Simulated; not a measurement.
# InP (F-43m): modes against biaxial strain in the (001) plane, part 3 of 3

Aim: how do the optical modes of InP (F-43m) shift and split under this strain?

DFT r2SCAN, scalar-relativistic, plane waves, PAW; PAW set soft_1.

So far, mean high-frequency dielectric constant: step 4 (modes at rest) 9.74; step 6 (strain 4 %) 10.4.

The database entry behind the starting cell differs from later determinations by our own check (0.1 to 0.3 % short, probably kX units), so it need not match the best structure at ambient conditions.

In doubt: the program warns that the response may not be converged on this k-mesh (step 8), which bears on the force constants and all frequencies.

## Step 7: A member of the series: biaxial strain of -4 % in the (001) plane

The cell takes a biaxial strain of -4 % in the (001) plane. The strained lengths are held, while the rest of the cell and the atoms relax.

input.yaml reads:

```yaml
crystal:
  lattice:
    - [0.0, 2.8355234703, 3.048424552]
    - [2.8355234703, 0.0, 3.048424552]
    - [2.8355234703, 2.8355234703, 0.0]
  atoms:
    - { symbol: P, position: [0.75, 0.75, 0.75] }
    - { symbol: In, position: [0.0, 0.0, 0.0] }
  conventional_axes: [[-1, 1, 1], [1, -1, 1], [1, 1, -1]]
kpoints:
  mp_grid: { grid: [12, 12, 12] }
hamiltonian:
  xc: r2scan
  pseudopotentials: { kind: paw, paw: { folder: soft_1 } }
scf:
  occupations: { method: gaussian, width: 0.02 }
output:
  forces: true
  stress: true
  eigenvalues: true
relax:
  adjacent_minimum: "off"
  f_tol: 0.001
  max_steps: 60
  cell: { stress_tol: 0.01, fix: [a, b, gamma] }
```

Launch:

```
$ dft run input.yaml --threads 4 --pin off --max-ram 10240MiB --backend cpu --events-out ev --progress --plain --runs-dir out
```

Numbers of over 12 decimals in the logs are rounded to 6 here.

Output:

```text
[...]
Crystal: 2 atoms, lattice volume = 49.020 Å³
Basis set: ecut = 500 eV, 1275 PW (Γ), exchange–correlation on 128×128×120 points (64 copies of the dense FFT grid, shifted against one another)
Bands: 13, of which v1, the nominal top of the filled ones, is band 9 counted from 1 (8 counted from 0)
Symmetry: 8 space group operations
[...]
k-point 162: bands = [... 5 lower, -2.7001, 0.7661, 4.9469, 4.9469, 9.4076, 10.1351, 16.4527, 17.5100]
--- Relaxed structure (3 steps of the walk, 3 accepted, 1 SCFs on fresh bases) ---
[...]
cell:  # Å, volume = 49.5123 Å³
    - [0, 2.8355234703, 3.079046]
    - [2.8355234703, 0, 3.079046]
    - [2.8355234703, 2.8355234703, 0]
  atoms:
    - { symbol: P, position: [0.75, 0.75, 0.75] }
    - { symbol: In, position: [0, 0, 0] }
[key lines of the parts left out:]
SCF converged after 7 iterations
Free energy (F): -6371.749776 eV
Fermi energy:    7.749648 eV
P = ⅓ Tr σ = 2.8192 GPa (28.192 kbar)
```

Wall time 52 s (4 threads of Arm Neoverse N1, shared host); peak memory 0.62 GiB; 3.4 min of CPU time.

The steps of the relaxation:

| step | energy less that of the first step (eV) | largest force component (eV/Å) | pressure (GPa) | volume (Å³) |
| --- | --- | --- | --- | --- |
| 1 | 0.0000 | 0.0000 | 3.69 | 49.02 |
| 2 | -0.0019 | 0.0000 | 2.72 | 49.57 |
| 3 | -0.0019 | 0.0000 | 2.82 | 49.51 |
| 4* | -0.0020 | 0.0000 | 2.82 | 49.51 |

Relaxation steps marked * repeat the geometry before them on a plane-wave basis chosen anew for their cell, so energy and pressure can jump there.

The run keeps the 8 symmetry operations that it works with, so distortions that break them were not tested.

| conventional cell, symmetrised | before | after | change |
| --- | --- | --- | --- |
| a (Å) | 4.010 | 4.010 | +0.0 % |
| b (Å) | 4.010 | 4.010 | +0.0 % |
| c (Å) | 6.097 | 6.158 | +1.0 % |
| volume (Å³/atom) | 24.51 | 24.76 | +1.0 % |

Final coordinates:

```
P In
1.0
     0.00000    2.83552    3.07905
     2.83552    0.00000    3.07905
     2.83552    2.83552    0.00000
P In
1 1
Direct
  0.75000 0.75000 0.75000
  0.00000 0.00000 0.00000
```

This step gave:

* pressure: 2.819 GPa
* gap on the k-mesh: 1.064 eV
* volume per atom: 24.76 Å³

The forces vanish by symmetry.

The cell grew by 1.0 % in volume.

## Step 8: Zone-centre modes of the member: biaxial strain of -4 % in the (001) plane

The zone-centre modes follow for biaxial strain of -4 % in the (001) plane, with the response to a field.

input.yaml, the sections that differ from step 7:

```yaml
crystal:
  lattice:
    - [0.0, 2.8355234703, 3.0790462217]
    - [2.8355234703, 0.0, 3.0790462217]
    - [2.8355234703, 2.8355234703, 0.0]
  atoms:
    - { symbol: P, position: [0.75, 0.75, 0.75] }
    - { symbol: In, position: [0.0, 0.0, 0.0] }
scf:
  occupations: { method: fixed }
output:
  eigenvalues: true
phonons:
  method: dfpt
  dielectric: true
  rigid_motions: translations
# kpoints, hamiltonian: as in step 7
# relax: removed
```

Output:

```text
[...]
Crystal: 2 atoms, lattice volume = 49.512 Å³
Basis set: ecut = 500 eV, 1291 PW (Γ), exchange–correlation on 160×160×160 points (125 copies of the dense FFT grid, shifted against one another)
Bands: 13, of which v1, the nominal top of the filled ones, is band 9 counted from 1 (8 counted from 0)
Symmetry: 8 space group operations
k-points: 868 of 1728 (irreducible under 1 space group operation, time reversal used)
[...]
optical modes at Γ + LO–TO along q̂ = [1.0000, 0.0000, 0.0000]:
      ω (cm⁻¹)  modes    IR ((D/Å)²/amu)
[...]
optical modes at Γ + LO–TO along q̂ = [0.0000, 1.0000, 0.0000]:
      ω (cm⁻¹)  modes    IR ((D/Å)²/amu)
[...]
318.07      1             7.1707
        344.55      1             5.6286
  optical modes at Γ + LO–TO along q̂ = [0.0000, 0.0000, 1.0000]:
      ω (cm⁻¹)  modes    IR ((D/Å)²/amu)
        304.77      2            11.2571
        363.72      1             7.1707
[key lines of the parts left out:]
SCF converged after 8 iterations
Free energy (F): -6371.749776 eV
Fermi energy:    7.217578 eV
```

It took 13 min on 4 threads; peak memory 3.3 GiB; 52 min of CPU time.

This step gave:

```yaml
sum_rule_residual_before_enforcement: 3.52e-4 eV/Å²
miss_of_the_charge_sum_rule: 0.003809 e
estimated_error_of_the_dielectric_tensor: 0.02877
estimated_error_of_the_born_charges: 0.01642 e
highest_optical_mode_at_the_zone_centre_no_lo_to_term: 318.1 cm⁻¹
lowest_optical_zone_centre_mode: 304.8 cm⁻¹
mean_high_frequency_dielectric_constant: 9.567
largest_born_charge_third_of_the_trace: -2.544 e
mean_static_dielectric_constant: 12.33
top_of_the_zone_centre_spectrum_with_the_field: 363.7 cm⁻¹
```

Without the LO-TO term. Patterns of degenerate modes are one choice out of their space. Modes at Γ, with each element's share of the kinetic energy:

| mode | frequency (cm⁻¹) | symmetry | P % | In % |
| --- | --- | --- | --- | --- |
| 1 | 0.0 | acoustic | 21 | 79 |
| 2 | 0.0 | acoustic | 21 | 79 |
| 3 | 0.0 | acoustic | 21 | 79 |
| 4 | 304.8 | E | 79 | 21 |
| 5 | 304.8 | E | 79 | 21 |
| 6 | 318.1 | B2 | 79 | 21 |

Transverse modes. Lines of the infrared spectrum (strongest = 100):

| position (cm⁻¹) | label | relative intensity |
| --- | --- | --- |
| 305 | E | 100 |
| 318 | B2 | 64 |

Without the LO-TO term the lowest optical mode is real, 305 cm⁻¹, and the highest lies at 318.1 cm⁻¹.

The log warns of the k mesh: “the force constants stand on the 12×12×12 k-mesh, whose period is 11.14 times the interband length at k = (0.0000, 0.0000, 0.0000), direct gap 1.064 eV, under 14: take them and everything formed from them as unconverged”. So the frequencies of this run count as unconverged too.

## Step 9: The series together

The members are set side by side, also those not shown above.

Stress is positive in compression; energies are extrapolated to zero smearing, and E0 is that at rest; the axis is the normal of the plane; the edges not held and the atoms are relaxed in each cell. State of the crystal along the series:

| strain (%) | in-plane stress (GPa) | free strain along [001] (%) | E - E0 (meV/atom) | gap on mesh (eV) | ε∞ along the axis | ε∞ across the axis, mean | ε0 along the axis | ε0 across the axis, mean | largest Born charge in size, a third of the trace (e) | top mode with the field, highest of q along x, y and z (cm⁻¹) |
| --- | --- | --- | --- | --- | --- | --- | --- | --- | --- | --- |
| -4 | 4.229 | 4.245 | 26.14 | 1.064 | 9.926 | 9.388 | 12.98 | 12 | 2.544 | 363.7 |
| -3 | 3.073 | 3.208 | 14.4 | 1.061 | 9.831 | 9.44 | 12.87 | 12.12 | 2.55 | 357.2 |
| -2 | 1.986 | 2.158 | 6.276 | 1.053 | 9.768 | 9.517 | 12.78 | 12.28 | 2.558 | 350.8 |
| -1 | 0.9647 | 1.092 | 1.543 | 1.04 | 9.737 | 9.617 | 12.73 | 12.48 | 2.567 | 344.4 |
| 0 | 0.009859 | 0 | 0 | 1.023 | 9.739 | 9.739 | 12.71 | 12.71 | 2.579 | 338.1 |
| 1 | -0.898 | -1.089 | 1.449 | 0.9041 | 9.783 | 9.888 | 12.74 | 12.99 | 2.594 | 335.9 |
| 2 | -1.743 | -2.211 | 5.701 | 0.7892 | 9.868 | 10.06 | 12.8 | 13.32 | 2.61 | 333.6 |
| 3 | -2.536 | -3.355 | 12.57 | 0.6782 | 10.01 | 10.26 | 12.91 | 13.69 | 2.629 | 331.1 |
| 4 | -3.279 | -4.524 | 21.88 | 0.5709 | 10.21 | 10.5 | 13.09 | 14.12 | 2.65 | 328.4 |

Without the LO-TO term; optical modes are counted from below at rest and tracked from member to member by their patterns, and modes that stay within 0.3 cm⁻¹ of each other stand once; labels, where given, are those at rest; the edges not held and the atoms are relaxed in each cell. Optical modes along the series:

| strain (%) | optical mode 1 T2, singlet (cm⁻¹) | optical mode 2 T2, doublet (cm⁻¹) |
| --- | --- | --- |
| -4 | 318.1 | 304.8 |
| -3 | 312.3 | 302.9 |
| -2 | 306.7 | 300.8 |
| -1 | 301.2 | 298.5 |
| 0 | 295.9 | 295.9 |
| 1 | 290.8 | 293.1 |
| 2 | 285.8 | 290 |
| 3 | 280.9 | 286.7 |
| 4 | 276.3 | 283.2 |

Value and slope at zero strain of a cubic (a lower polynomial where under five rows exist) through the rows within 2 % of rest. Slopes at rest:

| mode | frequency (cm⁻¹) | shift per percent of strain (cm⁻¹) | shift per GPa of compressive stress (cm⁻¹) |
| --- | --- | --- | --- |
| optical mode 1 T2, singlet | 295.9 | -5.22 | 5.61 |
| optical mode 2 T2, doublet | 295.9 | -2.72 | 2.92 |

## Step 10: Results

```
members                                                          : 9
highest optical mode at the zone centre (no LO-TO term), at rest : 295.9 cm⁻¹
biaxial modulus in the (001) plane                               : 93.1 GPa
optical mode 1 T2, singlet, shift per percent                    : -5.22 cm⁻¹
optical mode 2 T2, doublet, shift per percent                    : -2.72 cm⁻¹
```

The stress changes by 0.93 GPa for each percent, a biaxial modulus of 93 GPa in the (001) plane. For each percent the free edge responds with -1.09 %. The strain lowers the symmetry: the level at 295.9 cm⁻¹ splits, into 318.1 and 304.8 cm⁻¹ at -4 %. The fastest shift in the table of slopes is -5.2 cm⁻¹ for each percent (optical mode 1 T2, singlet), or 5.6 cm⁻¹ for each GPa of compressive stress. For small strain, the measured shift of a line that Raman or infrared light can see, divided by its slope, estimates the stress, if the state of stress is of this kind. For infrared-active modes these slopes hold for the transverse lines; longitudinal ones carry the field and shift otherwise. With the field response the log warns that the k mesh is coarse for the force constants too, so the frequencies are to be taken as unconverged. These are harmonic frequencies at zero temperature: anharmonic shifts, linewidths and thermal expansion are left out. The PAW files were made for PBE; the program adapts parts of them to the functional of the run, but their partial waves stay those of PBE, an approximation that was not tested in this session. Only the zone centre was solved, so an instability at another wavevector cannot show here.

[Logs are printed without paths, hosts, clocks, repeated set-up lines and the standing remarks that a program may print on its own settings, such as how far it seeks lower states.]

[Hosts, paths, dates, database ids (printed as entryN), source tags and the programs' standing remarks are cut or masked in the printed files.]
